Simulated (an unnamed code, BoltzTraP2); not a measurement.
**Carriers in SrAlSiH**

Aim: where do the bands of SrAlSiH have their extrema, how heavy are electrons and holes, and what Seebeck coefficient follows?

Method: DFT LDA, scalar-relativistic, plane waves, PAW, in the unnamed code.

### Step 1. Set-up

Symmetry: P3m1, No. 156, trigonal system. Conventional cell: a = 4.229 Å, b = 4.229 Å, c = 4.965 Å, α = 90.00°, β = 90.00°, γ = 120.00°. Nearest to Sr lie 3 H at 2.50 Å and 3 Si at 3.29 Å. Nearest to Al lie 1 H at 1.75 Å and 3 Si at 2.49 Å. Nearest to Si lie 3 Al at 2.49 Å and 3 Sr at 3.29 Å and 3 H at 3.30 Å. Nearest to H lie 1 Al at 1.75 Å and 3 Sr at 2.50 Å. Farther neighbours are not listed.

As a file:

```cif
data_structure
_symmetry_space_group_name_H-M 'P 1'
_symmetry_Int_Tables_number 1
_cell_length_a 4.2294
_cell_length_b 4.2294
_cell_length_c 4.9648
_cell_angle_alpha 90.000
_cell_angle_beta 90.000
_cell_angle_gamma 120.000
_cell_volume 76.91
loop_
_atom_site_label
_atom_site_type_symbol
_atom_site_fract_x
_atom_site_fract_y
_atom_site_fract_z
_atom_site_occupancy
Sr1 Sr 0.00000 0.00000 0.00018 1
Al2 Al 0.66667 0.33333 0.46043 1
Si3 Si 0.33333 0.66667 0.55473 1
H4 H 0.66667 0.33333 0.10765 1
```

### Step 2. A first look on a coarse mesh

A cheap first run: it tells metal from semiconductor and sets the mesh and the occupations of what follows.

input.yaml

```yaml
crystal:
  lattice:
    - [4.229391, 0.0, 0.0]
    - [-2.114695, 3.66276, 0.0]
    - [0.0, 0.0, 4.964784]
  atoms:
    - { symbol: Sr, position: [0.0, 0.0, 0.000185] }
    - { symbol: Al, position: [0.666667, 0.333333, 0.460426] }
    - { symbol: Si, position: [0.333333, 0.666667, 0.554735] }
    - { symbol: H, position: [0.666667, 0.333333, 0.107654] }
kpoints:
  mp_grid: { grid: [6, 6, 4] }
hamiltonian:
  xc: lda
scf:
  occupations: { method: gaussian, width: 0.1 }
output:
  forces: true
  stress: true
  eigenvalues: true
```

Command:

```bash
$ dft run input.yaml --threads 2 --pin off --max-ram 5120MiB --backend cpu --events-out ev --progress --plain --runs-dir out
```

Numbers of over 12 decimals in the logs are rounded to 6 here.

The log of the run:

```text
Warning: the atoms were moved onto the symmetric positions of the space group found under crystal.symmetry.tolerance 1.0e-5 (fractional; no operation is sought that the atoms, as they stand in a round, miss by more than twice it, and no atom is moved by as much as it), and the run uses the moved positions. Before a round's move an operation carried an atom to 5.29e-6 Å from where it should land, the largest such dist [...]
Engine: dft, x86_64-unknown-linux-gnu
Pseudopotentials: kind: paw
Pseudopotential: Sr, paw, valence charge 10, recommended cutoff 420 eV (normal), Sr.paw
Pseudopotential: Al, paw, valence charge 3, recommended cutoff 420 eV (normal), Al.paw
Pseudopotential: Si, paw, valence charge 4, recommended cutoff 420 eV (normal), Si.paw
Pseudopotential: H, paw, valence charge 1, recommended cutoff 420 eV (normal), H.paw
Functional definition: SPW92
  exchange = slater_x
  correlation = pw_c
Crystal: 4 atoms, lattice volume = 76.911 Å³
Basis set: ecut = 420 eV, 1475 PW (Γ)
Bands: 13, of which v1, the nominal top of the filled ones, is band 9 counted from 1 (8 counted from 0)
Symmetry: 6 space group operations
Space group: P3m1 (ITA 156), of the structure as read, at distance tolerance 4.3e-5 Å
k-points: 24 of 144 (time reversal used)
Non-local potential: Sr, projectors of the file, l = 0: 3, l = 1: 2, l = 2: 2
Non-local potential: Al, projectors of the file, l = 0: 2, l = 1: 2, l = 2: 1
Non-local potential: Si, projectors of the file, l = 0: 2, l = 1: 2, l = 2: 2
Non-local potential: H, projectors of the file, l = 0: 2, l = 1: 1
PAW form: soft (Blöchl's): semilocal exchange-correlation on the pseudo side does not see the compensation charge
PAW frozen core: Sr, regenerated for the run's functional, and the local potential with it (the file was generated under x = pbe(κ = 0.804, μ = 0.219515), c = pbe(β = 0.066725))
PAW frozen core: Al, regenerated for the run's functional, and the local potential with it (the file was generated under x = pbe(κ = 0.804, μ = 0.219515), c = pbe(β = 0.066725))
PAW frozen core: Si, regenerated for the run's functional, and the local potential with it (the file was generated under x = pbe(κ = 0.804, μ = 0.219515), c = pbe(β = 0.066725))
PAW one-centre angular grid: Sr, 110 points (default); XC on 64 Gauss nodes
PAW one-centre angular grid: Al, 110 points (default); XC on 64 Gauss nodes
PAW one-centre angular grid: Si, 110 points (default); XC on 64 Gauss nodes
PAW one-centre angular grid: H, 110 points (default); XC on 64 Gauss nodes
Initial density: superposition of atomic densities (neutral atoms: chi_scale 0, normalization atom), corrected by the library's trained network
Initial wavefunctions: pseudopotential atomic-orbital guess
Functional: x = slater, c = lda
SCF iter   1: F=—  HF=-4583.396932 eV  |F-HF|=—  |Δ(HF+E_count)|=         —  Δρ=6.57e-3  dr2=2.62e-2  ethr=1.77e-3  ⟨swp⟩=6.8  Hψ=2358  notcnv=0
preconditioner: auto → Resta (q_TF=auto, 2.142 Å⁻¹)  ε∞=5.0  [insulator: Δε(μ)=0.470 eV  Ē_g=6.679 eV  σ=0.100 eV  W_gap=1.00  n_scr=20 (ndim 8)  ℏωp=13.4 eV  f_vac=0.000  D(μ)=0.00/eV (n_scr^D=0)  ε∞_Penn≈5.0]
SCF iter   2: F=—  HF=-4583.391099 eV  |F-HF|=—  |Δ(HF+E_count)|=   5.83e-3  Δρ=3.33e-3  dr2=7.48e-3  ethr=1.46e-4  ⟨swp⟩=1.4  Hψ=525  notcnv=0
SCF iter   3: F=—  HF=-4583.389176 eV  |F-HF|=—  |Δ(HF+E_count)|=   1.92e-3  Δρ=4.70e-4  dr2=1.64e-4  ethr=4.16e-5  ⟨swp⟩=2.1  Hψ=424  notcnv=0
SCF iter   4: F=—  HF=-4583.389146 eV  |F-HF|=—  |Δ(HF+E_count)|=   2.99e-5  Δρ=1.30e-4  dr2=1.48e-5  ethr=9.12e-7  ⟨swp⟩=2.2  Hψ=500  notcnv=0
SCF iter   5: F=—  HF=-4583.389153 eV  |F-HF|=—  |Δ(HF+E_count)|=   6.54e-6  Δρ=2.76e-5  dr2=7.33e-7  ethr=8.25e-8  ⟨swp⟩=2.0  Hψ=520  notcnv=0
SCF iter   6: F=-4583.389153 eV  HF=-4583.389153 eV  |F-HF|=4.19e-8  |Δ(HF+E_count)|=   5.14e-9  Δρ=7.65e-6  dr2=8.01e-8  ethr=5.56e-10  ⟨swp⟩=7.2  Hψ=1844  notcnv=0
SCF 1 converged in 6 iterations: F = -4583.389153 eV  dr2 = 8.01e-8
  greatest PAW one-centre occupation: 0.986 electrons in one spin orbital (limit 2), on the Sr atom at site 0 (counted from 0), in its partial waves of l = 0
SCF converged after 6 iterations
Free energy (F): -4583.389153 eV
Harris-Foulkes:  -4583.389153 eV  (|F-HF|=4.19e-8)
Internal energy: -4583.389152 eV  (E = F + TS)
E sigma→0 (E₀):  -4583.389152 eV
Entropy (-TS):   -0.000001 eV (-0.000 meV/atom)
Fermi energy:    6.854130 eV
--- Per-component energies (eV) ---
  E_band       = -92.753376
  E_kinetic    = 320.879640
  E_local      = -716.512294  (includes V_loc(G=0)·N_el)
  E_nonlocal   = 244.866672
  E_hartree    = 178.970940
  E_xc         = -274.058134
  E_vxc        = -249.148299  (∫ρ·V_xc dr)
  E_paw        = -3526.956508  (= ΣΔE_a)
  E_vpaw       = -50.777497  (= ΣTr[D̂ρ^β])
  E_aug_tail   = -0.001152  (compensation charges beyond the density's cutoff)
  E_ewald      = -811.012499
  E_core_change = 0.434183  (= ΣΔE_core)
  E_smearing   = -0.000001  (= −TS)
  E_closure    = 0.000000  (closes the sum)
  Σ components = -4583.389153   (vs F -4583.389153, Δ=0.00e0)
--- Forces (eV/Å), atoms counted from 1 ---
  atom   1  Sr     0.00000000     0.00000000     0.01517828
  atom   2  Al     0.00000000    -0.00000000     0.03967956
  atom   3  Si    -0.00000000     0.00000000     0.00173527
  atom   4  H     -0.00000000    -0.00000000    -0.05658171
  max |Σ_I F_I| component: 1.14e-5 eV/Å
--- Stress (GPa, compression-positive) ---
       -3.490845       0.000000      -0.000000
        0.000000      -3.490845      -0.000000
       -0.000000      -0.000000      -3.413214
  P = ⅓ Tr σ = -3.4650 GPa (-34.650 kbar)
--- Band table (eV; the first three rows and the last of 24) ---
  k-point 0: bands = [... 5 lower, 2.2183, 5.1479, 5.9338, 5.9338, 8.0443, 9.5091, 9.5091, 10.8190]
  k-point 1: bands = [... 5 lower, 1.4169, 5.8848, 6.1044, 6.1044, 8.3661, 8.7299, 8.7299, 9.9702]
  k-point 2: bands = [... 5 lower, 0.6892, 6.3176, 6.3176, 6.5961, 8.3191, 8.3191, 8.5483, 9.2439]
  k-point 23: bands = [... 5 lower, 0.5488, 2.8283, 3.6750, 5.4002, 8.5543, 10.6848, 11.3686, 11.4605]
```

Run time: 2 s. Hardware: 2 threads of Intel Xeon 6975P-C (Granite Rapids), shared host; peak memory 0.39 GiB.

In the SCF lines HF is the Harris–Foulkes energy and dr2 the Hartree energy of the density residual, in eV; the loop may stop once dr2 is under the threshold and the program's other checks hold. Hψ counts applications of the Hamiltonian.

A gap read on the k-mesh alone can miss the band edges.

This step gave:

```
free energy                         : -4583.3892 eV
pressure                            : -3.465 GPa
energy per atom                     : -1145.8473 eV
volume per atom                     : 19.23 Å³
VBM k                               : 0, 0, -0.5
CBM k                               : 0, -0.5, 0
gap on the ground-state mesh        : 0.5354 eV
direct gap on the ground-state mesh : 1.233 eV
```

Force by atom:

```csv
atom,x (eV/Å),y (eV/Å),z (eV/Å),size
Sr1,0.0000,0.0000,0.0152,0.0152
Al2,0.0000,0.0000,0.0397,0.0397
Si3,0.0000,0.0000,0.0017,0.0017
H4,0.0000,0.0000,-0.0566,0.0566
```

The cell starts stretched (-3.5 GPa), and the mesh shows a gap of 0.54 eV.

### Step 3. Relaxation

Gaps and masses hang on the geometry, which is therefore relaxed at this level first.

input.yaml, the sections that differ from step 2:

```yaml
kpoints:
  mp_grid: { grid: [12, 12, 8] }
scf:
  occupations: { method: gaussian, width: 0.02 }
relax:
  adjacent_minimum: "off"
  f_tol: 0.005
  max_steps: 80
  cell: { stress_tol: 0.05 }
# crystal, hamiltonian, output: as in step 2
```

The log of the run:

```text
[...]
Crystal: 4 atoms, lattice volume = 76.911 Å³
Basis set: ecut = 420 eV, 1475 PW (Γ)
Bands: 13, of which v1, the nominal top of the filled ones, is band 9 counted from 1 (8 counted from 0)
Symmetry: 6 space group operations
[...]
k-points: 131 of 1152 (time reversal used)
[...]
SCF iter   1: F=—  HF=-4583.405361 eV  |F-HF|=—  |Δ(HF+E_count)|=         —  Δρ=6.66e-3  dr2=2.74e-2  ethr=1.77e-3  ⟨swp⟩=7.5  Hψ=13571  notcnv=0
[...]
SCF iter   6: F=-4583.397314 eV  HF=-4583.397314 eV  |F-HF|=3.25e-8  |Δ(HF+E_count)|=   1.33e-8  Δρ=7.12e-6  dr2=6.52e-8  ethr=5.56e-10  ⟨swp⟩=6.6  Hψ=9319  notcnv=0
SCF 1 converged in 6 iterations: F = -4583.397314 eV  dr2 = 6.52e-8
[...]
relax step   1: F+E_penalty+E_count = -4583.39731380 eV  Δ(F+E_penalty+E_count) = +0.000e0 eV  max|allowed force component| = 6.081e-2 eV/Å  Δτ_max = 0.0000 Å  P = -3.454 GPa  Ω = 76.911 Å³  (6 SCF iters, dr2 threshold 1.00e-7 eV, accepted)
Crystal: 4 atoms, lattice volume = 70.312 Å³
Basis set: ecut = 420 eV, 1353 PW (Γ)
[...]
iter 1 solved again at ethr=1.70e-4 eV; its pass at ethr=3.10e-3 eV (dr2=3.07e-2 eV) is discarded
[...]
SCF iter   6: F=-4583.441254 eV  HF=-4583.441254 eV  |F-HF|=1.86e-8  |Δ(HF+E_count)|=   2.59e-7  Δρ=1.40e-5  dr2=6.69e-8  ethr=2.22e-9  ⟨swp⟩=7.0  Hψ=9664  notcnv=0
SCF 2 converged in 6 iterations: F = -4583.441254 eV  dr2 = 6.69e-8
relax step   2: F+E_penalty+E_count = -4583.44125426 eV  Δ(F+E_penalty+E_count) = -4.394e-2 eV  max|allowed force component| = 3.263e-1 eV/Å  Δτ_max = 0.0769 Å  P = +1.171 GPa  Ω = 70.312 Å³  energy of the carried Pulay correction = +2.051e-3 eV  (6 SCF iters, dr2 threshold 4.00e-7 eV, accepted)
Crystal: 4 atoms, lattice volume = 71.118 Å³
Basis set: ecut = 420 eV, 1389 PW (Γ)
[...]
SCF iter   6: F=-4583.448685 eV  HF=-4583.448686 eV  |F-HF|=3.15e-8  |Δ(HF+E_count)|=   4.46e-8  Δρ=1.10e-5  dr2=8.55e-8  ethr=2.22e-9  ⟨swp⟩=6.8  Hψ=9319  notcnv=0
SCF 3 converged in 6 iterations: F = -4583.448685 eV  dr2 = 8.55e-8
relax step   3: F+E_penalty+E_count = -4583.44868549 eV  Δ(F+E_penalty+E_count) = -7.431e-3 eV  max|allowed force component| = 3.644e-1 eV/Å  Δτ_max = 0.1135 Å  P = +0.171 GPa  Ω = 71.118 Å³  energy of the carried Pulay correction = +1.790e-3 eV  (6 SCF iters, dr2 threshold 4.00e-7 eV, accepted)
[...]
relax step   4: F+E_penalty+E_count = -4583.46263755 eV  Δ(F+E_penalty+E_count) = -1.395e-2 eV  max|allowed force component| = 1.015e-1 eV/Å  Δτ_max = 0.0580 Å  P = -0.304 GPa  Ω = 71.696 Å³  energy of the carried Pulay correction = +1.605e-3 eV  (5 SCF iters, dr2 threshold 4.00e-7 eV, accepted)
[...]
relax step   5: F+E_penalty+E_count = -4583.46430229 eV  Δ(F+E_penalty+E_count) = -1.665e-3 eV  max|allowed force component| = 5.765e-2 eV/Å  Δτ_max = 0.0126 Å  P = -0.066 GPa  Ω = 71.371 Å³  energy of the carried Pulay correction = +1.709e-3 eV  (4 SCF iters, dr2 threshold 4.00e-7 eV, accepted)
[...]
relax step   6: F+E_penalty+E_count = -4583.46479750 eV  Δ(F+E_penalty+E_count) = -4.952e-4 eV  max|allowed force component| = 3.025e-3 eV/Å  Δτ_max = 0.0087 Å  P = -0.012 GPa  Ω = 71.247 Å³  energy of the carried Pulay correction = +1.749e-3 eV  (4 SCF iters, dr2 threshold 2.08e-7 eV, accepted)
[...]
SCF iter   5: F=-4583.463559 eV  HF=-4583.463559 eV  |F-HF|=4.55e-12  |Δ(HF+E_count)|=  7.91e-11  Δρ=2.65e-7  dr2=1.68e-11  ethr=1.00e-12  ⟨swp⟩=3.9  Hψ=7977  notcnv=0
SCF 7 converged in 5 iterations: F = -4583.463559 eV  dr2 = 1.68e-11
relax step   7: F+E_penalty+E_count = -4583.46355865 eV  Δ(F+E_penalty+E_count) = +1.239e-3 eV  max|allowed force component| = 2.792e-3 eV/Å  Δτ_max = 0.0000 Å  P = -0.035 GPa  Ω = 71.247 Å³  stress off target by 4.89e-2 GPa  SCF on the basis re-selected at this cell (its energy is not comparable with the rows above)  (5 SCF iters)
basis re-selected at this cell: Δ(F+E_penalty+E_count) = +1.239e-3 eV, ΔP = -0.023 GPa vs the last step (what re-selecting the basis moved, of the pressure what is left beyond the Pulay correction that the steps carried, after the strain that the cell walked since its last selection, with what the two solves' SCF thresholds leave and, on support functions, any second-order correction that the steps lacked; it is no measure of the basis error at this ecutwfc). The dense FFT grid was sized anew with the basis: this SCF ran on 30×30×32 points, the steps before it on 30×30×36, so part of this shift can come from that change (see relax.cell in the input reference). [rest of the remark cut]
SCF converged after 5 iterations
Free energy (F): -4583.463559 eV
[...]
Internal energy: -4583.463559 eV  (E = F + TS)
E sigma→0 (E₀):  -4583.463559 eV
Fermi energy:    7.654033 eV
[...]
--- Forces (eV/Å), atoms counted from 1 ---
  atom   1  Sr     0.00000000     0.00000000     0.00051115
  atom   2  Al     0.00000000    -0.00000000    -0.00098883
  atom   3  Si    -0.00000000     0.00000000    -0.00229793
  atom   4  H     -0.00000000     0.00000000     0.00279776
  max |Σ_I F_I| component: 2.21e-5 eV/Å
--- Stress (GPa, compression-positive) ---
       -0.028176       0.000000      -0.000000
        0.000000      -0.028176      -0.000000
       -0.000000      -0.000000      -0.048882
  P = ⅓ Tr σ = -0.0351 GPa (-0.351 kbar)
--- Band table (eV; the first three rows and the last of 131) ---
  k-point 0: bands = [... 5 lower, 3.0297, 5.9689, 6.4540, 6.4540, 8.7564, 10.1969, 10.1969, 11.7470]
  k-point 1: bands = [... 5 lower, 2.7381, 6.2104, 6.5100, 6.5100, 8.8847, 9.8349, 9.8349, 11.5372]
  k-point 2: bands = [... 5 lower, 2.1126, 6.6599, 6.6599, 6.7181, 9.2218, 9.3184, 9.3184, 10.7738]
  k-point 130: bands = [... 5 lower, 1.2058, 3.3438, 4.3071, 6.0492, 9.4945, 11.6907, 12.2799, 12.6534]
--- Relaxed structure (6 steps of the walk, 6 accepted, 1 SCFs on fresh bases) ---
  F+E_penalty+E_count = -4583.46355865 eV   max|allowed force component| = 2.792e-3 eV/Å   (the final SCF, on the basis selected at the relaxed cell)
  cell:  # Å, volume = 71.2467 Å³
    - [4.173043, -2.848290983387602e-7, -1.3209216221941591e-17]
    - [-2.086521, 3.613961, -4.834908701312123e-18]
    - [-1.5505993714450768e-17, -1.5505991597741978e-17, 4.724203]
  atoms:
    - { symbol: Sr, position: [6.537016088479726e-17, -2.731110369250489e-17, 0.00667141] }
    - { symbol: Al, position: [0.666667, 0.333333, 0.466300] }
    - { symbol: Si, position: [0.333333, 0.666667, 0.555298] }
    - { symbol: H, position: [0.666667, 0.333333, 0.094730] }
```

The job ended after 29 s (2 threads; peak memory 0.55 GiB).

Step by step:

```csv
step,energy less that of the first step (eV),largest force component (eV/Å),pressure (GPa),volume (Å³)
1,0.0000,0.0608,-3.45,76.91
2,-0.0439,0.3263,1.17,70.31
3,-0.0514,0.3644,0.17,71.12
4,-0.0653,0.1015,-0.30,71.70
5,-0.0670,0.0576,-0.07,71.37
6,-0.0675,0.0030,-0.01,71.25
7*,-0.0662,0.0028,-0.04,71.25
```

Relaxation steps marked * repeat the geometry before them on a plane-wave basis chosen anew for their cell, so energy and pressure can jump there.

Forces are held to the 6 operations that the run works with; a distortion that breaks them can't arise in this run.

```csv
"conventional cell, symmetrised",before,after,change
a (Å),4.229,4.173,-1.3 %
b (Å),4.229,4.173,-1.3 %
c (Å),4.965,4.724,-4.8 %
volume (Å³/atom),19.23,17.81,-7.4 %
```

The atoms that moved most (Å, as changes of fractional coordinates times the final cell):

```csv
atom,dx,dy,dz,length
H4,0.000,0.000,-0.061,0.061
Sr1,0.000,0.000,0.031,0.031
Al2,0.000,0.000,0.028,0.028
```

Final coordinates:

```cif
data_structure
_symmetry_space_group_name_H-M 'P 1'
_symmetry_Int_Tables_number 1
_cell_length_a 4.1730
_cell_length_b 4.1730
_cell_length_c 4.7242
_cell_angle_alpha 90.000
_cell_angle_beta 90.000
_cell_angle_gamma 120.000
_cell_volume 71.25
loop_
_atom_site_label
_atom_site_type_symbol
_atom_site_fract_x
_atom_site_fract_y
_atom_site_fract_z
_atom_site_occupancy
Sr1 Sr 0.00000 0.00000 0.00667 1
Al2 Al 0.66667 0.33333 0.46630 1
Si3 Si 0.33333 0.66667 0.55530 1
H4 H 0.66667 0.33333 0.09473 1
```

Numbers from this step:

```yaml
free_energy: -4583.4636 eV
pressure: -0.03508 GPa
energy_per_atom: -1145.8659 eV
volume_per_atom: 17.81 Å³
cbm_k: 0, -0.5, 0.125
gap_on_the_ground_state_mesh: 0.4271 eV
direct_gap_on_the_ground_state_mesh: 1.351 eV
```

The relaxation ends with a largest force component of 0.0028 eV/Å and a pressure of -0.04 GPa.

### Step 4. Tighter thresholds

The runs that follow take small differences, which need a base closer to rest than an ordinary relaxation gives.

input.yaml

```yaml
crystal:
  lattice:
    - [4.1730425413, -2.848e-07, 0.0]
    - [-2.086521024, 3.6139609943, 0.0]
    - [0.0, 0.0, 4.7242032406]
  atoms:
    - { symbol: Sr, position: [0.0, 0.0, 0.0066714145] }
    - { symbol: Al, position: [0.6666666667, 0.3333333333, 0.4663002814] }
    - { symbol: Si, position: [0.3333333333, 0.6666666667, 0.5552983907] }
    - { symbol: H, position: [0.6666666667, 0.3333333333, 0.0947299134] }
kpoints:
  mp_grid: { grid: [12, 12, 8] }
hamiltonian:
  xc: lda
scf:
  occupations: { method: fixed }
output:
  forces: true
  stress: true
  eigenvalues: true
relax:
  adjacent_minimum: "off"
  f_tol: 0.001
  max_steps: 60
  cell: { stress_tol: 0.01 }
```

The log of the run:

```text
[...]
Crystal: 4 atoms, lattice volume = 71.247 Å³
Basis set: ecut = 420 eV, 1389 PW (Γ)
Bands: 13, of which v1, the nominal top of the filled ones, is band 9 counted from 1 (8 counted from 0)
Symmetry: 6 space group operations
[...]
k-points: 131 of 1152 (time reversal used)
[...]
--- Relaxed structure (6 steps of the walk, 5 accepted, 1 SCFs on fresh bases) ---
[...]
cell:  # Å, volume = 71.1938 Å³
    - [4.172900, -2.8479370294337895e-7, 1.1029423842126774e-19]
    - [-2.086450, 3.613837, 0]
    - [1.2486151123127196e-19, 0, 4.721020]
  atoms:
[...]
- { symbol: Al, position: [0.666667, 0.333333, 0.466417] }
    - { symbol: Si, position: [0.333333, 0.666667, 0.555158] }
    - { symbol: H, position: [0.666667, 0.333333, 0.094683] }
[key lines of the parts left out:]
SCF converged after 6 iterations
Free energy (F): -4583.463564 eV
Fermi energy:    7.450112 eV
P = ⅓ Tr σ = -0.0004 GPa (-0.004 kbar)
```

Wall time 25 s (2 threads); peak memory 0.52 GiB.

Little changed from the start: no atom moved by 0.005 Å and no cell edge by 0.1 %.

This step gave:

| Item | Value |
| --- | --- |
| pressure | -4.49e-4 GPa |
| volume per atom | 17.80 Å³ |
| gap on the ground-state mesh | 0.4259 eV |
| direct gap on the ground-state mesh | 1.352 eV |

(Part 1 of 3 ends here.)

[Launcher and loader lines and one remark on files are left out of these logs.]

[Logs are printed without paths, hosts, clocks, repeated set-up lines and the standing remarks that a program may print on its own settings, such as how far it seeks lower states.]

[Hosts, paths, dates, database ids (printed as entryN), source tags and the programs' standing remarks are cut or masked in the printed files.]
